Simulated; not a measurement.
# Mg2Ge (Fm-3m): in-plane stress against strain, fitted and tested on a withheld row

The database entry behind the starting cell differs from later determinations by our own check (0.1 to 0.3 % short, probably kX units), so it need not match the best structure at ambient conditions.

System: Mg2Ge (Fm-3m), 2 Mg and 1 Ge in the cell. From the study “Mg2Ge (Fm-3m) under biaxial strain in the (111) plane”.

Method: DFT PBEsol, scalar-relativistic, plane waves, PAW; PAW set soft_1. Settings shared by all rows: cutoff 420 eV, Gaussian occupations, smearing width 0.01 eV. The PAW files were made for PBE; the program adapts parts of them to the functional of the run, but their partial waves stay those of PBE, an approximation that was not tested in this session. Only the zone centre was solved, so an instability at another wavevector cannot show here.

Stress is positive in compression; energies are extrapolated to zero smearing, and E0 is that at rest; the edges not held and the atoms are relaxed in each cell; all runs use 12×12×12 k points and Gaussian smearing of 0.01 eV.

Results; the value marked ? is withheld:

| strain (%) | in-plane stress (GPa) |
| --- | --- |
| -4 | 5.868 |
| -3 | ? |
| -2 | 2.717 |
| -1 | 1.312 |
| 0 | 0.005 |
| 1 | -1.188 |
| 2 | -2.262 |
| 3 | -3.241 |
| 4 | -4.110 |

Q: What in-plane stress should the row at strain = -3 % hold? Fit a suitable law to the other rows.

**Law.** Hooke's law makes the stress proportional to the strain at first, and higher-order elasticity bends the line, so a cubic is fitted; stress is positive in compression. In symbols, σ = c0 + c1 x + c2 x² + c3 x³, x in %, with in-plane stress in GPa.

**Fit.** Least squares on 8 rows gives c0 = 0.0076628, c1 = -1.24562, c2 = 0.054494 and c3 = -9.6757e-5.

| strain (%) | computed | fit | computed − fit |
| --- | --- | --- | --- |
| -4 | 5.868 | 5.8682 | -0.0002 |
| -2 | 2.717 | 2.7177 | -0.0007 |
| -1 | 1.312 | 1.3079 | 0.0041 |
| 0 | 0.005 | 0.0077 | -0.0027 |
| 1 | -1.188 | -1.1836 | -0.0044 |
| 2 | -2.262 | -2.2664 | 0.0044 |
| 3 | -3.241 | -3.2414 | 0.0004 |
| 4 | -4.110 | -4.1091 | -0.0009 |

The slope at zero strain gives a biaxial modulus of −100 c1 = 125 GPa in the (111) plane.

**Prediction.** At strain = -3 % the law predicts 4.2376 GPa. The computed value is 4.261 GPa, 0.0234 above the prediction (0.6 % of it). The row lies between fitted rows, so this is an interpolation. The miss is 8.3 times the rms residual of the fit, 0.0028.

Measured cost of this study's runs, whether or not they are used above (PBEsol, Mg2Ge, 3 atoms, cutoff 420 eV), all on 4 threads of AMD EPYC 9R14 (Zen 4), shared host:

| run | k-mesh | runs | wall time |
| --- | --- | --- | --- |
| cell relaxation | 10×10×10 | 1 | 2.3 s |
| cell relaxation | 12×12×12 | 9 | 2 to 9.9 s each |
| DFPT phonons | 12×12×12 | 9 | 9.7 to 33 s each |

[Hosts, paths, dates, database ids (printed as entryN), source tags and the programs' standing remarks are cut or masked in the printed files.]
